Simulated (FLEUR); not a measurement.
# BeCo: energy against a fixed spin moment, part 2 of 2

Aim: the energy of BeCo as a function of its total spin moment.

FLEUR MaX-R8.1; PBE; all-electron FLAPW, Dirac cores, scalar-relativistic bands.

So far, magnetization (μB): step 2 (unconstrained state) 0.379.

## Step 3: No spin polarisation

Contents of inp.xml:

```
<?xml version="1.0" encoding="UTF-8" standalone="no"?>
<fleurInput fleurInputVersion="0.39">
   <comment>
      BeCo
   </comment>
   <calculationSetup>
      <cutoffs Kmax="4.0" Gmax="12.0" GmaxXC="12.0" numbands="0"/>
      <scfLoop itmax="120" minDistance="0.00002" maxIterBroyd="15" imix="Anderson" alpha="0.05" precondParam="0.0" spinf="2.0" sdNocoIR="T"/>
      <coreElectrons ctail="T" frcor="F" kcrel="0" coretail_lmax="0"/>
      <xcFunctional name="pbe" relativisticCorrections="F"/>
      <magnetism jspins="1"/>
      <soc l_soc="F" theta="0.0" phi="0.0" spav="F"/>
      <expertModes spex="0" secvar="F"/>
      <geometryOptimization l_f="F" forcealpha="1.0" forcemix="BFGS" epsdisp="0.00001" epsforce="0.00001"/>
      <ldaU l_linMix="F" mixParam="0.05" spinf="1.0"/>
   </calculationSetup>
   <cell>
      <bzIntegration valenceElectrons="19.0" mode="hist" fermiSmearingEnergy="0.00183747">
         <kPointListSelection listName="default-1"/>
         <xi:include xmlns:xi="http://www.w3.org/2001/XInclude" href="kpts.xml"> </xi:include>
      </bzIntegration>
      <xi:include xmlns:xi="http://www.w3.org/2001/XInclude" href="sym.xml"> </xi:include>
      <bulkLattice scale="1.0">
         <bravaisMatrix>
            <row-1>    4.9246262807075993     0.0000000000000000     0.0000000000000000</row-1>
            <row-2>    0.0000000000000000     4.9246262807075993     0.0000000000000000</row-2>
            <row-3>    0.0000000000000000     0.0000000000000000     4.9246262807075993</row-3>
         </bravaisMatrix>
      </bulkLattice>
   </cell>
   <atomSpecies>
      <species name="Beryllium (Be)" element="Be" atomicNumber="4">
         <mtSphere radius="1.5" gridPoints="497" logIncrement="0.02"/>
         <atomicCutoffs lmax="6" lnonsphr="4"/>
         <electronConfig flipSpins="F">
            <coreConfig>(1s1/2)</coreConfig>
            <valenceConfig>(2s1/2)</valenceConfig>
         </electronConfig>
         <energyParameters s="2" p="2" d="3" f="4"/>
      </species>
      <species name="Cobalt (Co)" element="Co" atomicNumber="27">
         <mtSphere radius="2.4" gridPoints="793" logIncrement="0.015"/>
         <atomicCutoffs lmax="10" lnonsphr="8"/>
         <electronConfig flipSpins="F">
            <coreConfig>(1s1/2) (2s1/2) (2p1/2) (2p3/2)</coreConfig>
            <valenceConfig>(3s1/2) (3p1/2) (3p3/2) (4s1/2) (3d3/2) (3d5/2)</valenceConfig>
            <stateOccupation state="(3d3/2)" spinUp="1.400000" spinDown="1.400000"/>
            <stateOccupation state="(3d5/2)" spinUp="2.100000" spinDown="2.100000"/>
         </electronConfig>
         <energyParameters s="4" p="4" d="3" f="4"/>
         <lo type="SCLO" l="0" n="3" eDeriv="0"/>
         <lo type="SCLO" l="1" n="3" eDeriv="0"/>
      </species>
   </atomSpecies>
   <atomGroups>
      <atomGroup species="Beryllium (Be)">
         <relPos label="                   1">.0000000000 .0000000000 .0000000000</relPos>
         <force calculate="T" relaxXYZ="TTT"/>
      </atomGroup>
      <atomGroup species="Cobalt (Co)">
         <relPos label="                   2">1.000/2.000 1.000/2.000 1.000/2.000</relPos>
         <force calculate="T" relaxXYZ="TTT"/>
      </atomGroup>
   </atomGroups>
   <output dos="F" band="F" slice="F">
      <bandDOS minEnergy="-.5*Htr" maxEnergy="0.5*Htr" sigma="0.015" storeEVData="T"/>
      <plotting iplot="0" polar="F">
         <plot TwoD="T" vec1="  1.0  0.0  0.0" vec2="  0.0  1.0  0.0" vec3="  0.0  0.0  1.0" zero="  0.0  0.0  0.0" file="plot"/>
      </plotting>
      <moessbauerParams electricFieldGradient="F" isomerShift="F" coreHyperfine="F" valenceHyperfine="F"/>
   </output>
</fleurInput>
```

Contents of crystal.txt:

```
BeCo
&input film=F cartesian=F /
2.60600000000  0.00000000000  0.00000000000
0.00000000000  2.60600000000  0.00000000000
0.00000000000  0.00000000000  2.60600000000
1.8897261246
1.0 1.0 1.0

2
4 0.00000000000  0.00000000000  0.00000000000
27 0.50000000000  0.50000000000  0.50000000000

&kpt div1=14 div2=14 div3=14 gamma=T /
```

Launch:

```console
OMP_NUM_THREADS=1 inpgen -f crystal.txt > inpgen.log  # inp.xml is then edited as shown
OMP_NUM_THREADS=1 mpirun -n 4 fleur_MPI > fleur.log
```

What it wrote:

```text
[banner, memory and clock lines left out]
Welcome to FLEUR        (www.flapw.de)
      MaX-Release 8.1          (www.max-centre.eu)

 ========== k-point set info ==========
 Selected k-point list: default-1
 k-point list type: mesh
 14 x 14 x 14
 Number of k points: 120

 [... set-up left out ...]
 Iteration:     1   Distance:      14.61347990 me/bohr^3
Nuclear radius smaller than smallest radial mesh point for atom type 1 -- skipping its core isomer shift
 Iteration:     2   Distance:      13.33437601 me/bohr^3
Nuclear radius smaller than smallest radial mesh point for atom type 1 -- skipping its core isomer shift
 Iteration:     3   Distance:       8.97952594 me/bohr^3
Nuclear radius smaller than smallest radial mesh point for atom type 1 -- skipping its core isomer shift
 Iteration:     4   Distance:       1.44053907 me/bohr^3
Nuclear radius smaller than smallest radial mesh point for atom type 1 -- skipping its core isomer shift
 Iteration:     5   Distance:       3.77938136 me/bohr^3
Nuclear radius smaller than smallest radial mesh point for atom type 1 -- skipping its core isomer shift
 Iteration:     6   Distance:       0.11089924 me/bohr^3
Nuclear radius smaller than smallest radial mesh point for atom type 1 -- skipping its core isomer shift
 Iteration:     7   Distance:       0.10717824 me/bohr^3
Nuclear radius smaller than smallest radial mesh point for atom type 1 -- skipping its core isomer shift
 Iteration:     8   Distance:       0.01666473 me/bohr^3
Nuclear radius smaller than smallest radial mesh point for atom type 1 -- skipping its core isomer shift
 Iteration:     9   Distance:       0.00117831 me/bohr^3
Nuclear radius smaller than smallest radial mesh point for atom type 1 -- skipping its core isomer shift
 Iteration:    10   Distance:       0.00050948 me/bohr^3
Nuclear radius smaller than smallest radial mesh point for atom type 1 -- skipping its core isomer shift
 Iteration:    11   Distance:       0.00025756 me/bohr^3
Nuclear radius smaller than smallest radial mesh point for atom type 1 -- skipping its core isomer shift
 Iteration:    12   Distance:       0.00010008 me/bohr^3
Nuclear radius smaller than smallest radial mesh point for atom type 1 -- skipping its core isomer shift
 Iteration:    13   Distance:       0.00000798 me/bohr^3

 ********************************************************************
 Run finished successfully
 Stop message:
   all done
 ********************************************************************

--- out.xml (last complete iteration) ---
<iteration numberForCurrentRun="   13" overallNumber="   13">
         [... left out ...]
         <bandgap value="0.0135407282" units="eV"/>
         <sumValenceSingleParticleEnergies value="-14.5134529489" units="Htr"/>
         <FermiEnergy value="0.3192922481" units="Htr"/>
         [... left out ...]
         <totalEnergy value="    -1408.2695462508" units="Htr">
            <sumOfEigenvalues value="     -808.7941252633">
               <coreElectrons value="-794.2806723144"/>
               <valenceElectrons value="-14.5134529489"/>
            </sumOfEigenvalues>
         [... left out ...]
            <freeEnergy value="-1408.2703324731"/>
            <extrapolationTo0K value="-1408.2699393620"/>
         </totalEnergy>
         <densityConvergence units="me/bohr^3">
            <chargeDensity spin="1" distance="0.0000079771"/>
         </densityConvergence>
      </iteration>
```

The job ended after 6.2 s (4 MPI ranks of AMD EPYC 9R14 (Zen 4), shared host; peak memory 0.23 GiB; 24 s of CPU time).

Read from the output:

- free energy: -38320.9880 eV
- program's band gap on this mesh (in a metal only a level spacing): 0.01354 eV
- final state: non-magnetic (no spin polarisation)

Its energy lies +8.6 meV a cell from the free run's.

## Step 4: Moment fixed at 0.367 μB

Two Fermi energies hold the total moment; the run starts from the free run's density.

inp.xml, as its differences from that of step 3:

```diff
@@ -10,3 +10,3 @@
       <xcFunctional name="pbe" relativisticCorrections="F"/>
-      <magnetism jspins="1"/>
+      <magnetism jspins="2" fixed_moment="0.367"/>
       <soc l_soc="F" theta="0.0" phi="0.0" spav="F"/>
@@ -40,3 +40,3 @@
       </species>
-      <species name="Cobalt (Co)" element="Co" atomicNumber="27">
+      <species name="Cobalt (Co2.001" element="Co" atomicNumber="27">
          <mtSphere radius="2.4" gridPoints="793" logIncrement="0.015"/>
@@ -46,4 +46,4 @@
             <valenceConfig>(3s1/2) (3p1/2) (3p3/2) (4s1/2) (3d3/2) (3d5/2)</valenceConfig>
-            <stateOccupation state="(3d3/2)" spinUp="1.400000" spinDown="1.400000"/>
-            <stateOccupation state="(3d5/2)" spinUp="2.100000" spinDown="2.100000"/>
+            <stateOccupation state="(3d3/2)" spinUp="1.5005" spinDown="1.2995"/>
+            <stateOccupation state="(3d5/2)" spinUp="3.0" spinDown="1.2"/>
          </electronConfig>
@@ -59,3 +59,3 @@
       </atomGroup>
-      <atomGroup species="Cobalt (Co)">
+      <atomGroup species="Cobalt (Co2.001">
          <relPos label="                   2">1.000/2.000 1.000/2.000 1.000/2.000</relPos>
```

Launch:

```console
OMP_NUM_THREADS=1 mpirun -n 4 fleur_MPI > fleur.log
```

What it wrote:

```text
[banner, memory and clock lines left out]
Welcome to FLEUR        (www.flapw.de)
      MaX-Release 8.1          (www.max-centre.eu)

 ========== k-point set info ==========
 Selected k-point list: default-1
 k-point list type: mesh
 14 x 14 x 14
 Number of k points: 120

 [... set-up left out ...]
 Iteration:     1   Distance:       0.30974788 me/bohr^3
Nuclear radius smaller than smallest radial mesh point for atom type 1 -- skipping its core isomer shift
 Iteration:     2   Distance:       0.29690341 me/bohr^3
Nuclear radius smaller than smallest radial mesh point for atom type 1 -- skipping its core isomer shift
 Iteration:     3   Distance:       0.07377541 me/bohr^3
Nuclear radius smaller than smallest radial mesh point for atom type 1 -- skipping its core isomer shift
 Iteration:     4   Distance:       0.01932844 me/bohr^3
Nuclear radius smaller than smallest radial mesh point for atom type 1 -- skipping its core isomer shift
 Iteration:     5   Distance:       0.00302061 me/bohr^3
Nuclear radius smaller than smallest radial mesh point for atom type 1 -- skipping its core isomer shift
 Iteration:     6   Distance:       0.00263295 me/bohr^3
Nuclear radius smaller than smallest radial mesh point for atom type 1 -- skipping its core isomer shift
 Iteration:     7   Distance:       0.00092452 me/bohr^3
Nuclear radius smaller than smallest radial mesh point for atom type 1 -- skipping its core isomer shift
 Iteration:     8   Distance:       0.00015037 me/bohr^3
Nuclear radius smaller than smallest radial mesh point for atom type 1 -- skipping its core isomer shift
 Iteration:     9   Distance:       0.00039830 me/bohr^3
Nuclear radius smaller than smallest radial mesh point for atom type 1 -- skipping its core isomer shift
 Iteration:    10   Distance:       0.00003407 me/bohr^3
Nuclear radius smaller than smallest radial mesh point for atom type 1 -- skipping its core isomer shift
 Iteration:    11   Distance:       0.00001579 me/bohr^3

 ********************************************************************
 Run finished successfully
 Stop message:
   all done
 ********************************************************************

--- out.xml (last complete iteration) ---
<iteration numberForCurrentRun="   11" overallNumber="   37">
         [... left out ...]
         <bandgap value="0.0200583837" units="eV"/>
         <sumValenceSingleParticleEnergies value="-7.2609797639" units="Htr"/>
         <bandgap value="0.0000318616" units="eV"/>
         <sumValenceSingleParticleEnergies value="-14.5198105923" units="Htr"/>
         <FermiEnergy value="0.3218037301" units="Htr"/>
         <FixedTotalMoment fermiEnergyUp="0.3213104426" fermiEnergyDown="0.3218037301" units="Htr"/>
         [... left out ...]
         <magneticMomentsInMTSpheres units="muBohr">
            <globalMagMoment atomType="1" vec="0.00000   0.00000  -0.01038"/>
            <globalMagMoment atomType="2" vec="0.00000   0.00000   0.40031"/>
         </magneticMomentsInMTSpheres>
         [... left out ...]
         <totalEnergy value="    -1408.2700853567" units="Htr">
            <sumOfEigenvalues value="     -808.8024780067">
               <coreElectrons value="-794.2826674144"/>
               <valenceElectrons value="-14.5198105923"/>
            </sumOfEigenvalues>
         [... left out ...]
            <freeEnergy value="-1408.2706448030"/>
            <extrapolationTo0K value="-1408.2703650798"/>
         </totalEnergy>
         <densityConvergence units="me/bohr^3">
            <chargeDensity spin="1" distance="0.0000074678"/>
            <chargeDensity spin="2" distance="0.0000086661"/>
            <overallChargeDensity distance="0.0000157873"/>
            <spinDensity distance="0.0000035353"/>
         </densityConvergence>
      </iteration>
```

Elapsed: 7.4 s, on 4 MPI ranks; peak memory 0.24 GiB.

Read from the output:

```
magnetization : 0.367 μB
```

Its energy lies +0.1 meV a cell from the free run's.

## Step 5: Moment fixed at 0.489 μB

inp.xml, as its differences from that of step 4:

```diff
@@ -10,3 +10,3 @@
       <xcFunctional name="pbe" relativisticCorrections="F"/>
-      <magnetism jspins="2" fixed_moment="0.367"/>
+      <magnetism jspins="2" fixed_moment="0.489"/>
       <soc l_soc="F" theta="0.0" phi="0.0" spav="F"/>
```

What it wrote:

```text
[banner, memory and clock lines left out]
Welcome to FLEUR        (www.flapw.de)
      MaX-Release 8.1          (www.max-centre.eu)

 ========== k-point set info ==========
 Selected k-point list: default-1
 k-point list type: mesh
 14 x 14 x 14
 Number of k points: 120

 [... set-up left out ...]
 Iteration:     1   Distance:       2.95090624 me/bohr^3
Nuclear radius smaller than smallest radial mesh point for atom type 1 -- skipping its core isomer shift
 Iteration:     2   Distance:       2.82946337 me/bohr^3
[...]
<sumOfEigenvalues value="     -808.8127097437">
               <coreElectrons value="-794.2858943543"/>
               <valenceElectrons value="-14.5268153894"/>
            </sumOfEigenvalues>
         [... left out ...]
            <freeEnergy value="-1408.2705326075"/>
            <extrapolationTo0K value="-1408.2702359748"/>
         </totalEnergy>
         <densityConvergence units="me/bohr^3">
            <chargeDensity spin="1" distance="0.0000027306"/>
            <chargeDensity spin="2" distance="0.0000051035"/>
            <overallChargeDensity distance="0.0000029901"/>
            <spinDensity distance="0.0000076199"/>
         </densityConvergence>
      </iteration>
```

Wall time 9.1 s (4 MPI ranks); peak memory 0.25 GiB; 35 s of CPU time.

Read from the output:

* magnetization: 0.489 μB

Its energy lies +3.1 meV a cell from the free run's.

## Step 6: Moment fixed at 0.245 μB

inp.xml, as its differences from that of step 5:

```diff
@@ -10,3 +10,3 @@
       <xcFunctional name="pbe" relativisticCorrections="F"/>
-      <magnetism jspins="2" fixed_moment="0.489"/>
+      <magnetism jspins="2" fixed_moment="0.245"/>
       <soc l_soc="F" theta="0.0" phi="0.0" spav="F"/>
```

What it wrote:

```text
[banner, memory and clock lines left out]
Welcome to FLEUR        (www.flapw.de)
      MaX-Release 8.1          (www.max-centre.eu)

 ========== k-point set info ==========
 Selected k-point list: default-1
 k-point list type: mesh
 14 x 14 x 14
 Number of k points: 120

 [... set-up left out ...]
 Iteration:     1   Distance:       3.68016322 me/bohr^3
Nuclear radius smaller than smallest radial mesh point for atom type 1 -- skipping its core isomer shift
 Iteration:     2   Distance:       3.52925094 me/bohr^3
[...]
<sumOfEigenvalues value="     -808.7958051378">
               <coreElectrons value="-794.2806466423"/>
               <valenceElectrons value="-14.5151584955"/>
            </sumOfEigenvalues>
         [... left out ...]
            <freeEnergy value="-1408.2705220400"/>
            <extrapolationTo0K value="-1408.2701873951"/>
         </totalEnergy>
         <densityConvergence units="me/bohr^3">
            <chargeDensity spin="1" distance="0.0000016819"/>
            <chargeDensity spin="2" distance="0.0000052773"/>
            <overallChargeDensity distance="0.0000057568"/>
            <spinDensity distance="0.0000053119"/>
         </densityConvergence>
      </iteration>
```

The job ended after 9.2 s (4 MPI ranks; peak memory 0.24 GiB; 36 s of CPU time).

This step gave:

| Quantity | Value |
| --- | --- |
| magnetization | 0.245 μB |

Its energy lies +3.4 meV a cell from the free run's.

## Step 7: All moments

The other moments were run in the same way.

Table of energy over the lowest by total spin moment:

```tsv
total spin moment (μB a cell)	energy over the lowest (meV a cell)
0.000	8.55
0.122	7.14
0.245	3.40
0.367	0.0552
0.378	0
0.489	3.11
0.612	11.9
0.734	29.7
0.856	63.8
0.978	110
```

The moment, largest sphere moment by total spin moment:

```tsv
total spin moment (μB a cell)	moment, largest sphere moment (μB)
0.000	0
0.122	0.135
0.245	0.270
0.367	0.400
0.378	0.412
0.489	0.527
0.612	0.658
0.734	0.781
0.856	0.897
0.978	1.02
```

## Step 8: Results

- moment of the free run: 0.378 μB a cell
- moment of the lowest point: 0.378 μB a cell
- energy of the spinless run: 8.55 meV a cell over the lowest

**Reading.** The lowest point lies 8.55 meV a cell under the spinless run, in free energy at a smearing of 0.05 eV. The point at zero is the spinless run. Opposed orders, which also have no total moment, were not run.

[Logs and program files are shortened in this print: banners, set-up blocks, solver, clock and traceback lines can be left out without a mark of their own.]

[Logs are printed without paths, hosts, clocks, repeated set-up lines and the standing remarks that a program may print on its own settings, such as how far it seeks lower states.]

[Hosts, paths, dates, database ids (printed as entryN), source tags and the programs' standing remarks are cut or masked in the printed files.]

[Where a cell is said to come from a database of computed structures, the database is the Materials Project.]
